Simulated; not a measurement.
# SrO (Fm-3m): P_Sr, q = +2, part 2 of 2

How does the lattice of SrO (Fm-3m) respond to P_Sr at charge +2, and which states lie at the filling edge? The model is a cell of 54 host atoms with 1 Sr taken out and 1 P put in.

Plane-wave PAW DFT, r2SCAN; relaxation and single points of a defect supercell at fixed charge in a uniform background.

So far. Step 2 (Relaxation, r2SCAN): Among the atoms that came to bonding distance: O34–P27 1.58 Å (from 2.58); O36–P27 1.58 Å (from 2.58); O52–P27 1.58 Å (from 2.58).

### Step 3. Single point

Level of this step: plane-wave PAW DFT, r2SCAN; single point of a charged defect supercell on the structure relaxed with r2SCAN; PAW set soft_1.

The relaxed structure is kept and the sampling changed to a 2×2×2 shifted mesh. This run also reports how far each state near the gap is spread, and the spin density at the nuclei.

The sampling is now a 2×2×2 shifted mesh.

qp2_M1.point/input.yaml reads:

```yaml
crystal:
  checkpoint: "../qp2_M1.relax.run"
  host: checkpoint
total_charge: 2
basis:
  ecutwfc: 500
  xc_grid: 2
hamiltonian:
  xc: r2scan
  pseudopotentials: { kind: paw, paw: { folder: soft_1 } }
kpoints:
  mp_grid: { grid: [2, 2, 2], shift: [0.5, 0.5, 0.5] }
magnetization:
  spin_polarized: true
  initial_magnetization: 1
  spin_locking: { lock_magnetization: hard }
scf:
  occupations: { method: fermi_dirac, width: 0.01 }
  max_iter: 80
output:
  forces: true
  eigenvalues: true
  charged_corrections:
    epsilon: 3.86
    static_epsilon: 21.43
    defect_position: [0.5, 0.5, 0.5]
  eigenstates: { localisation: true }
  populations: true
  efg: {}
  band_densities: [{ bands: [v1, v1] }, { bands: [c1, c1] }]
  write_density: true
  write_potential: true
  volumetric_format: npy
  elf: true
checkpoint:
  read: "../qp2_M1.relax.run"
  write: "../qp2_M1.point.run"
  compress: false
  write_wavefunctions: false
  write_every: 100000
```

The run is started by

```sh
$ dft run input.yaml --threads 4 --pin off --max-ram 15073MiB --backend cpu --events-out ev --progress --plain --runs-dir out
```

Numbers of over 12 decimals in the logs are rounded to 6 here.

Log:

```text
[...]
crystal.checkpoint: the structure is that of <dir>, a `relax` run, at its step 11: its result, under r2scan at a charge of 2 e; 54 atoms read, 0 with a starting moment; crystal.structure_sha256 for this input is
Sr: output.efg is read without spin–orbit coupling, which moves field gradients at and beside such atoms by some per cent and up to a factor of two; PAW files take it under magnetization.noncollinear and magnetization.spin_orbit
[...]
Crystal: 54 atoms, lattice volume = 927.516 Å³
Basis set: ecut = 500 eV, 23505 PW (Γ), exchange–correlation on 160×160×160 points (8 copies of the dense FFT grid, shifted against one another)
Bands: 267, of which v1, the nominal top of the filled ones, is band 213 counted from 1 (212 counted from 0)
Symmetry: 1 space group operations
[...]
k-points: 4 of 8 (time reversal used)
[...]
Stability of the state it starts from, as read at its close in the collinear treatment: not read, because the mixer in use, unlike msr1, does not test its closes by its own steps (another_mixer); its run was given moments
Starting moments: Σ|m| = 1 μB on 54 of 54 sites; this step starts from the density that it was given
[...]
SCF iter   8: F=-108649.512342 eV  HF=-108649.512342 eV  |F-HF|=5.50e-9  |Δ(HF+E_count)|=   9.34e-9  Δρ=5.87e-7 (↑5.82e-7 ↓5.87e-7)  dr2=8.72e-9  dr2_τ=1.64e-10  dr2_m=3.09e-10  M=1.000 μB ∫|m|=1.140 μB  ethr=1.34e-11  ⟨swp⟩=9.9  Hψ=14364  notcnv=0
SCF 1 converged in 8 iterations: F = -108649.512342 eV  dr2 = 8.72e-9
[...]
this state was not tested for a lower state beside it, because the mixer in use, unlike msr1, does not test its closes by its own steps (another_mixer; see scf.mixing.algorithm and scf.lower_state_search)
SCF converged after 8 iterations
Magnetization: 1.0000 μB (213.0000 up, 212.0000 down)
Absolute magnetization: 1.1448 μB (∫|ρ↑−ρ↓|, with the PAW one-centre terms)
[...]
Per-site moments (μB) at R_I (Å): [(-8.776833368982123e-6, 1.063343), (0.00383923, 1.005427), (-8.7947773498703e-6, 1.063260), [... 51 left out ...]
Free energy (F): -108649.512342 eV
[...]
Internal energy: -108649.512342 eV  (E = F + TS)
E sigma→0 (E₀):  -108649.512342 eV
Fermi energy:    8.651531 (↑ 9.693684, ↓ 8.445610) eV
[...]
--- Forces (eV/Å), atoms counted from 1 ---
  atom   1  Sr     0.00028633    -0.00019992    -0.00141773
  atom   2  O     -0.00232211     0.00058422    -0.00006102
  [... 18 atoms left out ...]
  atom  21  Sr    -0.00275093     0.00194908    -0.00094171
  [... 1 atom left out ...]
  atom  23  Sr     0.00006469     0.00005095     0.00076823
  [... 3 atoms left out ...]
  atom  27  P     -0.02311844     0.01834192    -0.02697329
  [... 2 atoms left out ...]
  atom  30  O      0.00020586     0.00223874    -0.01118763
  [... 3 atoms left out ...]
  atom  34  O      0.00193310    -0.03023809     0.00016563
  [... 1 atom left out ...]
  atom  36  O      0.02735421    -0.00020742     0.00773423
  [... 2 atoms left out ...]
  atom  39  Sr     0.00065349    -0.00140577     0.00120309
  [... 6 atoms left out ...]
  atom  46  O     -0.01339027     0.00219053    -0.00023653
  [... 1 atom left out ...]
  atom  48  O     -0.00098924     0.01475538    -0.00136673
  [... 3 atoms left out ...]
  atom  52  O      0.00684875     0.00145833     0.03214234
  [... 2 atoms left out ...]
  max |Σ_I F_I| component: 3.88e-3 eV/Å
--- PAW observables at the nuclei: V_zz in 10²¹ V/m², potentials from the cell's mean, atoms counted from 1 ---
  [... 40 lines on atoms farther from the defect left out ...]
  atom  21  Sr V_zz =    +3.489219   η = 0.0011   by run symmetry: allowed
            electrostatic potential = -5511.193771 V   contact ρ = 414135.418311 e/Å³   contact ρ_s (e/Å³): all electrons -0.061576, valence -0.058681
  [... 2 lines on atoms farther from the defect left out ...]
  atom  23  Sr V_zz =    +3.473578   η = 0.0005   by run symmetry: allowed
[...]
atom  27  P  V_zz =    -3.823976   η = 0.0024   by run symmetry: allowed
[...]
atom  30  O  V_zz =    +0.868176   η = 0.0510   by run symmetry: allowed
[...]
atom  34  O  V_zz =    +8.887643   η = 0.2102   by run symmetry: allowed
[...]
atom  36  O  V_zz =    +8.888238   η = 0.2088   by run symmetry: allowed
[...]
atom  39  Sr V_zz =    +3.461477   η = 0.0009   by run symmetry: allowed
[...]
atom  46  O  V_zz =    +0.871610   η = 0.0511   by run symmetry: allowed
[...]
atom  48  O  V_zz =    +0.877828   η = 0.0542   by run symmetry: allowed
[...]
atom  52  O  V_zz =    +8.884247   η = 0.2090   by run symmetry: allowed
[...]
--- Charged-cell corrections in eV (Makov–Payne, q = +2.000 e, ε = 3.860 of the electrons, 21.430 with the ions) ---
[...]
E_corr1          = +2.209667  (monopole, q²α_M/2εL)
  F Makov-Payne    = n/a  (the rows are of the electrons' constant alone; dft place-levels tells what screens the charge)
[...]
--- Band table (eV; the first three rows and the last of 8) ---
[...]
[... further k-points left out ...]
--- Löwdin populations: 54 sites ---
  site symbol       q [e]    m [muB]
     0     Sr      8.3291     0.0001
     1      O      7.3629     0.0038
  [... 18 atoms left out ...]
    20     Sr      8.3250    -0.0008
  [... 1 atom left out ...]
    22     Sr      8.3250    -0.0008
  [... 3 atoms left out ...]
    26      P      3.4154     0.5170
  [... 2 atoms left out ...]
    29      O      7.3506     0.0504
  [... 3 atoms left out ...]
    33      O      6.9567     0.0897
  [... 1 atom left out ...]
    35      O      6.9568     0.0897
  [... 2 atoms left out ...]
    38     Sr      8.3251    -0.0008
  [... 6 atoms left out ...]
    45      O      7.3505     0.0506
  [... 1 atom left out ...]
    47      O      7.3505     0.0506
  [... 3 atoms left out ...]
    51      O      6.9567     0.0897
  [... 2 atoms left out ...]
  spilling = 0.017837 (of n_electrons = 425.000000)
--- Band densities, each state counted as filled ---
  window                                       electrons  max residual (eV)  cut levels
  bands: [v1, v1]                    1.000000 + 1.000000             4.0e-4           0
  bands: [c1, c1]                    1.000000 + 1.000000             4.1e-4           0
```

Elapsed: 5.9 min, on 4 threads of Arm Neoverse V1, shared host; peak memory 6.3 GiB; 21 min of CPU time.

Under r2SCAN at a 2×2×2 shifted mesh the largest force component on this structure is 0.03 eV/Å.

From eigenstates.tsv, first k-point; energies on the run's zero. The participation number counts the atoms that a state is spread over, of 54; bands count from 0.

```tsv
spin	band	energy (eV)	occupation	participation	largest share on	share
down	206	7.316	1.00	12.9	O42	0.19
down	207	7.317	1.00	18.4	O46	0.11
down	208	7.370	1.00	9.3	O48	0.28
down	209	7.372	1.00	7.2	O46	0.26
down	210	7.407	1.00	14.9	O42	0.12
down	211	7.416	1.00	14.8	O48	0.13
down	212	9.470	0.00	4.4	P27	0.43
down	213	11.744	0.00	43.9	Sr13	0.05
down	214	11.789	0.00	45.5	Sr13	0.04
down	215	11.825	0.00	46.6	Sr17	0.03
down	216	12.001	0.00	45.6	Sr17	0.04
up	207	7.291	1.00	15.3	O48	0.17
up	208	7.316	1.00	19.2	O16	0.08
up	209	7.320	1.00	13.4	O42	0.18
up	210	7.396	1.00	11.7	O42	0.18
up	211	7.402	1.00	12.5	O42	0.16
up	212	7.803	1.00	7.1	P27	0.27
up	213	11.722	0.00	41.0	Sr13	0.05
up	214	11.788	0.00	45.4	Sr13	0.04
up	215	11.821	0.00	46.6	Sr17	0.03
up	216	11.924	0.00	47.2	Sr33	0.04
up	217	12.193	0.00	42.8	Sr17	0.05
```

Under r2SCAN at the first k-point of a 2×2×2 shifted mesh, the highest filled state is spin up, spread over 7 of 54 atoms, and the lowest empty one, 1.67 eV above it, is spin down, spread over 4 of 54 atoms.

Valence electrons by atom (Löwdin), nearest atoms first, with the excess over far atoms of the same element, which can also hold differences between inequivalent host sites (the log counts sites from 0):

```tsv
atom	distance from the centre (Å)	electrons	excess
P27	0.67	3.415	-
O52	1.91	6.957	-0.408
O34	1.92	6.957	-0.408
O36	1.92	6.957	-0.408
O46	2.79	7.350	-0.014
O48	2.79	7.350	-0.014
O30	2.80	7.351	-0.014
Sr39	3.50	8.325	0.000
```

The largest moments in the atoms' spheres: P27 0.12, O36 0.08, O34 0.08, O52 0.08, O48 0.05, O46 0.05 μB.

Isotropic hyperfine couplings from the contact spin densities (Fermi contact term with core polarisation, no dipolar part), the largest:

```tsv
atom	isotope	distance from the centre (Å)	contact spin density (e/Å³)	A (MHz)
P27	31P	0.67	9.59	2574.9
O36	17O	1.92	0.479	-43.0
O52	17O	1.91	0.478	-42.9
O34	17O	1.92	0.478	-42.9
O48	17O	2.79	0.162	-14.6
O46	17O	2.79	0.162	-14.6
O30	17O	2.80	0.162	-14.5
Sr15	87Sr	3.83	0.111	-3.2
Sr31	87Sr	3.82	0.111	-3.2
Sr33	87Sr	3.83	0.110	-3.2
```

Spin density in the bc plane at fractional x = 0.500, through the centre, with atoms of Sr and P within 0.45 Å of it.

Values in e/Å³, 13 rows by 16 columns, each cell a mean:
```
0.00 0.00 0.00 0.00 0.00 0.00 0.00 0.00 0.00 0.00 0.00 0.00 0.00 0.00 0.00 0.00
0.00 0.00 0.00 0.00 0.00 0.00 0.00 0.00 0.00 0.00 0.00 0.00 0.00 0.00 0.00 0.00
0.00 0.00 0.00 0.00 0.00 0.00 0.00 0.00 0.00 0.00 0.00 0.00 0.00 0.00 0.00 0.00
0.00 0.00 0.00 0.00 0.00 0.00 0.00 0.00 0.00 0.00 0.00 0.00 0.00 0.00 0.00 0.00
0.00 0.00 0.00 0.00 0.00 0.00 0.01 0.01 0.00 0.00 0.00 0.00 0.00 0.00 0.00 0.00
0.00 0.00 0.00 0.00 0.00 0.00 0.04 0.14 0.09 0.00 0.00 0.00 0.00 0.00 0.00 0.00
0.00 0.00 0.00 0.00 0.00 0.00 0.02 0.22 0.32 0.01 0.00 0.00 0.00 0.00 0.00 0.00
0.00 0.00 0.00 0.00 0.00 0.00 0.00 0.03 0.09 0.01 0.00 0.00 0.00 0.00 0.00 0.00
0.00 0.00 0.00 0.00 0.00 0.00 0.00 0.00 0.00 0.00 0.00 0.00 0.00 0.00 0.00 0.00
0.00 0.00 0.00 0.00 0.00 0.00 0.00 0.00 0.00 0.00 0.00 0.00 0.00 0.00 0.00 0.00
0.00 0.00 0.00 0.00 0.00 0.00 0.00 0.00 0.00 0.00 0.00 0.00 0.00 0.00 0.00 0.00
0.00 0.00 0.00 0.00 0.00 0.00 0.00 0.00 0.00 0.00 0.00 0.00 0.00 0.00 0.00 0.00
0.00 0.00 0.00 0.00 0.00 0.00 0.00 0.00 0.00 0.00 0.00 0.00 0.00 0.00 0.00 0.00
```
Columns run along b (10.9 Å), rows up along c (10.9 Å). Atoms in or near the plane, at fractional coordinates: Sr at (0.17, 0.17), Sr at (0.18, 0.50), Sr at (0.18, 0.82), Sr at (0.49, 0.17), P at (0.57, 0.48), Sr at (0.49, 0.83), Sr at (0.85, 0.15), Sr at (0.85, 0.50), Sr at (0.83, 0.83).

ELF in the bc plane at fractional x = 0.500, through the centre, with atoms of Sr and P within 0.45 Å of it. It is the smooth field of the valence electrons, not physical close to the nuclei.

Ten even steps from '0' (0.02) to '9' (0.97), each cell a mean:
```
0000000010001110001100011000000
0035642001015776300100267641000
0168887400016877851000488787200
0058625850005851585000277227720
0016732782001675587200047636850
0001687884000157887200003788851
0110036763000002454101210135520
0000000000000000000000100000000
0001100000000000111100011100000
0047763000002554233310157752000
0168778610004899643210178778400
0048614861002899712210058515840
0015854784000489700331016744872
0001578884000036621465301588872
0110024541000001343345420024530
0000000000000000133212210000000
0001100010000110013310000000110
0157752001015776300110035531011
0278777400016877851000178886200
0168415840005851585000178537730
0027745871001675587200037623861
0001688872000157887201103787872
0110024530011002443101210146751
0000000000000000000000000000100
```
Columns run along b (10.9 Å), rows up along c (10.9 Å). Atoms in or near the plane, at fractional coordinates: Sr at (0.17, 0.17), Sr at (0.18, 0.50), Sr at (0.18, 0.82), Sr at (0.49, 0.17), P at (0.57, 0.48), Sr at (0.49, 0.83), Sr at (0.85, 0.15), Sr at (0.85, 0.50), Sr at (0.83, 0.83).

Valence density in the bc plane at fractional x = 0.500, through the centre, with atoms of Sr and P within 0.45 Å of it. It is the smooth field of the valence electrons, not physical close to the nuclei.

Ten even steps from '0' (0.0 e/Å³) to '9' (2.6 e/Å³), each cell a mean:
```
0000000000000000000000000000000
0001210000001332100000023310000
0015774100002798620000148973000
0015989610001697961000038888300
0003888940000279983000015889610
0000268841000014652000001367410
0000012210000000110000000011100
0000000000000000000000000000000
0000000000000000000000000000000
0012321000000000000000012320000
0015986200000011111000026985100
0015978720000012211100026979610
0002699940000002211210003789830
0000146631000000111221000257630
0000001110000000011221000001110
0000000000000000001100000000000
0000000000000000000000000000000
0013320000001332100000011110000
0037984100002798520000025763000
0027979510001697961000027988410
0003889830000279983000014979830
0000257520000014652000001379730
0000001110000000110000000013310
0000000000000000000000000000000
```
Columns run along b (10.9 Å), rows up along c (10.9 Å). Atoms in or near the plane, at fractional coordinates: Sr at (0.17, 0.17), Sr at (0.18, 0.50), Sr at (0.18, 0.82), Sr at (0.49, 0.17), P at (0.57, 0.48), Sr at (0.49, 0.83), Sr at (0.85, 0.15), Sr at (0.85, 0.50), Sr at (0.83, 0.83).

From the caveats of place-levels on the r2SCAN run of this state at a 2×2×2 shifted mesh, each cut to its opening words:

- charge +2 (1 μB): it parts from the run at its places by a charge that spreads by about 2.1 Å along one vector (1.5 Å or more is wide), by its potential at epsilon 3.86, taken [...]
- charge +2 (1 μB): its alignment with the host at atomic sites is doubtful: the cell is too small to show whether the defect's potential has decayed: take a larger one
- charge +2 (1 μB): flagged: stability check not made

### Step 4. Results

| Quantity | Value |
| --- | --- |
| charge | +2 |
| total moment | 1.00 μB, locked in the input |
| energy gained in the first finished relaxation of this state as set up | 6.42 eV, from the randomly displaced start |
| largest displacement from the ideal sites | 0.68 Å |
| neighbours of P27 | O 1.58, O 1.58, O 1.58, O 3.22, O 3.22, O 3.22 Å |
| correction by place-levels, image charge and alignment (r2SCAN) | 0.14 eV |
| move of P27 off its site | 0.67 Å |
| highest filled state at the first k-point | spin up, spread over 7 of 54 atoms |
| lowest empty state at the first k-point | 1.67 eV above it, spin down, spread over 4 of 54 atoms |
| largest contact hyperfine coupling | 2575 MHz (31P, P27) |

In words: At charge +2 the cell relaxes by 6.42 eV from its start (a figure that depends in part on that start) in its first finished relaxation; after the last one (r2SCAN) atoms stand up to 0.68 Å from the ideal sites; at the first k-point the highest filled state is spread over 7 of 54 atoms and the lowest empty one lies 1.67 eV above it. place-levels (r2SCAN) holds charge +2 at 1 μB, and puts (+2/+1) at 1.12 eV above the valence top, with a gap of 3.80 eV. The energy fell by 6.423 eV from the randomly displaced start; against the sites as typed, O34 ends farthest off, by 0.68 Å, once the mean shift is taken out. P27 ends 0.67 Å from where it was put, so the defect's name tells the start alone. Against a neutral run at the same places, place-levels reads the difference in charge as wide (2.07 Å where it is widest against the cell, wide from 1.55 Å); the carrier so read can be that of either run. What this leaves open: r2SCAN makes the gap too small and tends to spread out bound carriers.

[Logs are printed without paths, hosts, clocks, repeated set-up lines and the standing remarks that a program may print on its own settings, such as how far it seeks lower states.]

[Hosts, paths, dates, database ids (printed as entryN), source tags and the programs' standing remarks are cut or masked in the printed files.]

[A defect's name tells the site on which it was built; relaxed atoms can leave that site.]

[For some hosts the program warned that the k-mesh of the response run may be too coarse for force constants and the static dielectric constant; such warnings are not shown here.]
